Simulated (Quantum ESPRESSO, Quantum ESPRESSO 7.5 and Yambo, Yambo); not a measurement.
**Quasiparticle gap of CuCl (Nantokite) in Yambo**

Aim: the G0W0 gap of CuCl (Nantokite) on PBE, step by step.

Main program and level: Quantum ESPRESSO 7.5 and Yambo 5.3.0; PBE and many-body steps on it, plane waves.

This is a report of a sequence of runs, with most program output left out.

The database entry behind the starting cell differs from later determinations by our own check (0.1 to 0.3 % short, probably kX units), so it need not match the best structure at ambient conditions.

In doubt: a PseudoDojo file used here is known to give poor structures and forces, which bears on pressures, cells, forces and phonons.

## Step 1: The starting structure

Symmetry: F-43m, No. 216, cubic system. The conventional cell has a = 5.406 Å, b = 5.406 Å, c = 5.406 Å, α = 90.00°, β = 90.00°, γ = 90.00°. Nearest to Cu lie 4 Cl at 2.34 Å. Nearest to Cl lie 4 Cu at 2.34 Å. Farther neighbours and most contacts between anions are not listed.

The cell and positions come from the Crystallography Open Database and are kept as given unless a step says otherwise.

## Step 2: Ground state

This step: Quantum ESPRESSO 7.5; DFT, PBE, plane waves, norm-conserving pseudopotentials.

The ground-state density comes first.

The input, pw.in:

```
&control
  calculation = 'scf'
  prefix = 'x'
  outdir = 'o'
  pseudo_dir = 'pseudo'
/
&system
  ibrav = 0
  nat = 2
  ntyp = 2
  ecutwfc = 84.0
  nbnd = 18
  force_symmorphic = .true.
/
&electrons
  conv_thr = 1e-10
  electron_maxstep = 80
  mixing_beta = 0.5
/
ATOMIC_SPECIES
  Cu 63.546 Cu.upf
  Cl 35.45 Cl.upf
CELL_PARAMETERS angstrom
  -0.0000000000 2.7028500000 2.7028500000
  2.7028500000 -0.0000000000 2.7028500000
  2.7028500000 2.7028500000 -0.0000000000
ATOMIC_POSITIONS crystal
  Cu 0.0000000000 0.0000000000 0.0000000000
  Cl 0.2500000000 0.2500000000 0.2500000000
K_POINTS automatic
  6 6 6 0 0 0
```

Command:

```
$ OMP_NUM_THREADS=1 mpirun -n 4 pw.x -nk 4 -in pw.in > pw.out
```

Wall time 7.4 s (4 MPI ranks of Arm Neoverse V1, shared host); peak memory 0.25 GiB; 29 s of CPU time.

Numbers from this step:

| Quantity | Value |
| --- | --- |
| total energy | -5606.5114 eV |
| gap | 0.5332 eV |
| k of the valence top | 0, 0, 0 |
| k of the conduction bottom | 0, 0, 0 |
| least direct gap | 0.5332 eV |

The gap is direct, at Γ.

## Step 3: Bands along the symmetry lines

Levels along a band path, at the cheap level, show where the edges lie and whether the meshes to come will hold them.

The input, pw.in:

```
&control
  calculation = 'bands'
  prefix = 'x'
  outdir = 'o'
  pseudo_dir = 'pseudo'
/
&system
  ibrav = 0
  nat = 2
  ntyp = 2
  ecutwfc = 84.0
  nbnd = 19
  force_symmorphic = .true.
/
&electrons
  conv_thr = 1e-9
  electron_maxstep = 80
  diago_full_acc = .true.
  diago_thr_init = 5e-6
/
ATOMIC_SPECIES
  Cu 63.546 Cu.upf
  Cl 35.45 Cl.upf
CELL_PARAMETERS angstrom
  -0.0000000000 2.7028500000 2.7028500000
  2.7028500000 -0.0000000000 2.7028500000
  2.7028500000 2.7028500000 -0.0000000000
ATOMIC_POSITIONS crystal
  Cu 0.0000000000 0.0000000000 0.0000000000
  Cl 0.2500000000 0.2500000000 0.2500000000
K_POINTS crystal
  50
  0.00000000 0.00000000 0.00000000 1
  -0.06250000 -0.06250000 0.00000000 1
  -0.12500000 -0.12500000 0.00000000 1
  -0.18750000 -0.18750000 0.00000000 1
  -0.25000000 -0.25000000 0.00000000 1
  -0.31250000 -0.31250000 0.00000000 1
  -0.37500000 -0.37500000 0.00000000 1
  -0.43750000 -0.43750000 0.00000000 1
  -0.50000000 -0.50000000 0.00000000 1
  -0.48437500 -0.48437500 0.03125000 1
  -0.46875000 -0.46875000 0.06250000 1
  -0.45312500 -0.45312500 0.09375000 1
  -0.43750000 -0.43750000 0.12500000 1
  -0.42187500 -0.42187500 0.15625000 1
  -0.40625000 -0.40625000 0.18750000 1
  -0.39062500 -0.39062500 0.21875000 1
  -0.37500000 -0.37500000 0.25000000 1
  -0.37500000 0.00000000 0.37500000 1
  -0.32812500 0.00000000 0.32812500 1
  -0.28125000 0.00000000 0.28125000 1
  -0.23437500 0.00000000 0.23437500 1
  -0.18750000 0.00000000 0.18750000 1
  -0.14062500 0.00000000 0.14062500 1
  -0.09375000 0.00000000 0.09375000 1
  -0.04687500 0.00000000 0.04687500 1
  0.00000000 0.00000000 0.00000000 1
  0.00000000 0.00000000 0.06250000 1
  0.00000000 0.00000000 0.12500000 1
  0.00000000 0.00000000 0.18750000 1
  0.00000000 0.00000000 0.25000000 1
  0.00000000 0.00000000 0.31250000 1
  0.00000000 0.00000000 0.37500000 1
  0.00000000 0.00000000 0.43750000 1
  -0.00000000 -0.00000000 0.50000000 1
  -0.06250000 -0.03125000 0.46875000 1
  -0.12500000 -0.06250000 0.43750000 1
  -0.18750000 -0.09375000 0.40625000 1
  -0.25000000 -0.12500000 0.37500000 1
  -0.31250000 -0.15625000 0.34375000 1
  -0.37500000 -0.18750000 0.31250000 1
  -0.43750000 -0.21875000 0.28125000 1
  -0.50000000 -0.25000000 0.25000000 1
  -0.50000000 -0.28125000 0.21875000 1
  -0.50000000 -0.31250000 0.18750000 1
  -0.50000000 -0.34375000 0.15625000 1
  -0.50000000 -0.37500000 0.12500000 1
  -0.50000000 -0.40625000 0.09375000 1
  -0.50000000 -0.43750000 0.06250000 1
  -0.50000000 -0.46875000 0.03125000 1
  -0.50000000 -0.50000000 0.00000000 1
```

It took 5.7 s on 4 MPI ranks; peak memory 0.22 GiB.

Numbers from this step:

```
gap                        : 0.5333 eV
k of the valence top       : 0, 0, 0
k of the conduction bottom : 0, 0, 0
least direct gap           : 0.5333 eV
```

The gap is 0.533 eV, as in the run before at this level.

Electronic bands along the path, in eV, zero at the top of the highest filled band:

```
    point  band 10  band 11  band 12  band 13  band 14  band 15  band 16  band 17
        Γ    -1.50     0.00     0.00     0.00     0.53     6.64     6.64     6.64
  halfway    -1.40    -0.64    -0.60    -0.60     2.81     4.95     8.15     8.15
        X    -1.39    -1.31    -1.11    -1.11     3.42     4.44     8.76    10.96
  halfway    -1.42    -1.35    -1.04    -1.04     3.70     4.63     8.52    10.18
        U    -1.42    -1.34    -1.03    -0.88     4.19     5.09     8.04     9.13
jump to K    -1.42    -1.34    -1.03    -0.88     4.19     5.09     8.04     9.13
  halfway    -1.44    -0.92    -0.73    -0.26     2.99     5.91     6.68     7.45
        Γ    -1.50     0.00     0.00     0.00     0.53     6.64     6.64     6.64
  halfway    -1.50    -0.84    -0.26    -0.26     2.19     6.00     7.14     7.14
        L    -1.42    -1.37    -0.57    -0.57     2.88     6.80     7.08     7.08
  halfway    -1.47    -1.32    -0.90    -0.69     4.13     5.57     6.98     8.22
        W    -1.59    -1.32    -1.12    -0.79     5.03     5.20     7.39     7.77
  halfway    -1.52    -1.32    -1.11    -0.91     4.04     4.77     8.30     9.07
        X    -1.39    -1.31    -1.11    -1.11     3.42     4.44     8.76    10.96
```

## Step 4: Empty states on the mesh, 4×4×4 mesh, 478 bands

The sums over transitions need many empty states on a uniform mesh; this step solves for them.

The input, pw.in:

```
&control
  calculation = 'nscf'
  prefix = 'x'
  outdir = 'o'
  pseudo_dir = 'pseudo'
/
&system
  ibrav = 0
  nat = 2
  ntyp = 2
  ecutwfc = 84.0
  nbnd = 478
  force_symmorphic = .true.
/
&electrons
  conv_thr = 1e-9
  electron_maxstep = 80
  diago_full_acc = .true.
  diago_thr_init = 5e-6
/
ATOMIC_SPECIES
  Cu 63.546 Cu.upf
  Cl 35.45 Cl.upf
CELL_PARAMETERS angstrom
  -0.0000000000 2.7028500000 2.7028500000
  2.7028500000 -0.0000000000 2.7028500000
  2.7028500000 2.7028500000 -0.0000000000
ATOMIC_POSITIONS crystal
  Cu 0.0000000000 0.0000000000 0.0000000000
  Cl 0.2500000000 0.2500000000 0.2500000000
K_POINTS automatic
  4 4 4 0 0 0
```

The job ended after 75 s (4 MPI ranks; peak memory 0.87 GiB).

This step gave:

* gap: 0.5333 eV
* k of the valence top: 0, 0, 0
* k of the conduction bottom: 0, 0, 0
* least direct gap: 0.5333 eV
* k points computed: 8
* lowest point of the top converged band, above the valence top: 286.5733 eV

On this mesh the gap is 0.533 eV.

## Step 5: Conversion and set-up

This step: Yambo 5.3.0; conversion and set-up on PBE, plane waves, norm-conserving pseudopotentials.

The states are converted to the many-body program's format and the q mesh is built.

Command:

```
$ (cd o/x.save; p2y > p2y.log; mv SAVE ../..); yambo > setup.log
```

## Step 6: Screening and self-energy, 4×4×4 mesh, 478 bands, screening to 353.7 eV

G0W0 replaces the xc potential by the self-energy, built once from these orbitals. Only a window of levels is corrected, while the sums run over the empty bands that the input names.

This step: G0W0 on PBE, plane waves, norm-conserving pseudopotentials.

The input, gw3.in:

```
HF_and_locXC
gw0
dyson
ppa
em1d
rim_cut
RandQpts= 1000000
RandGvec= 1 RL
EXXRLvcs= 84 Ry
VXCRLvcs= 336 Ry
Chimod= "HARTREE"
% BndsRnXp
 1 | 478 |
%
NGsBlkXp= 26 Ry
% LongDrXp
 1 | 1 | 1 |
%
% GbndRnge
 1 | 478 |
%
DysSolver= "n"
ExtendOut
PPAPntXp= 27.21138 eV
% QPkrange
 1 | 1 | 12 | 15 |
%
```

Command:

```
$ OMP_NUM_THREADS=1 mpirun -n 4 yambo -F gw3.in -J gw3 -C gw3 > gw3.log
```

Numbers from this step:

```
G0W0 gap on the points computed              : 1.141 eV
starting gap on the mesh                     : 0.5333 eV
k of the valence top                         : 0, 0, 0
k of the conduction bottom                   : 0, 0, 0
least direct G0W0 gap on the computed points : 1.141 eV
Z at the valence top                         : 0.7417
Z at the conduction bottom                   : 0.8155
```

The gap on the mesh goes from 0.53 eV to 1.14 eV, a correction of +0.61 eV.

Limits: finite bands, cutoff and mesh; d shell near the gap, gap tends to lie low; coarse k mesh. v1 is the top filled band, c1 the lowest empty one. Levels before and after the correction, in eV, zero at the valence-band top of each column:

```
           conduction bottom  valence top
Kohn-Sham               0.53         0.00
     G0W0               1.14         0.00
```

```
             level  energy (eV)
Kohn-Sham  Γ v2-v1        0.000
Kohn-Sham     Γ c1        0.533
Kohn-Sham     Γ c2        6.641
     G0W0  Γ v2-v1        0.000
     G0W0     Γ c1        1.141
     G0W0     Γ c2        7.650
```

## Step 7: Where the time went

Times are wall times on the hardware named with each run, good to a factor of about two.

```
                          step    time  memory (GiB)
                  ground state   7.4 s          0.25
bands along the symmetry lines   5.7 s          0.22
      empty states on the mesh    75 s          0.87
```

## Step 8: Results

```json
{
 "PBE gap": "0.53 eV, direct",
 "G0W0 gap on the mesh": "1.14 eV",
 "GW settings": "4×4×4 mesh, 478 bands, screening to 353.7 eV, Godby-Needs plasmon pole",
 "known limits": "not at the basis limit; d shell near the gap, gap tends to lie low; coarse k mesh"
}
```

In words: G0W0 moves the gap on the mesh from 0.53 eV to 1.14 eV (+0.61 eV), with Z of 0.74 and 0.82 at the edges. Only 1 of the mesh's irreducible points was corrected, so a valley elsewhere could overtake. The dearest step here is «screening and self-energy». Bands and cutoff are finite, so the gap is not at the basis limit. The miss can reach some tenths of an eV and take either sign; the mesh is an error of its own. In the G0W0 run levels were corrected at 1 k point alone, so a gap called «on the mesh» is the least over those, and an edge elsewhere would be missed. The 4×4×4 mesh is coarse for this cell, which bears on the long-range parts of exchange and screening. A d shell, filled or nearly so, lies near the gap. One-shot GW converges very slowly in bands there, not always from below, and on a semilocal start the gap tends to come out low; starts rich in exact exchange can overshoot instead.

[Paths, hosts, dates, memory and timing lines, banners, echoed tables and standing remarks are left out of the program output.]

[Logs are printed without paths, hosts, clocks, repeated set-up lines and the standing remarks that a program may print on its own settings, such as how far it seeks lower states.]

[Runs of the session that timed out or met a known fault of the program may be left out.]

[Hosts, paths, dates, database ids (printed as entryN), source tags and the programs' standing remarks are cut or masked in the printed files.]
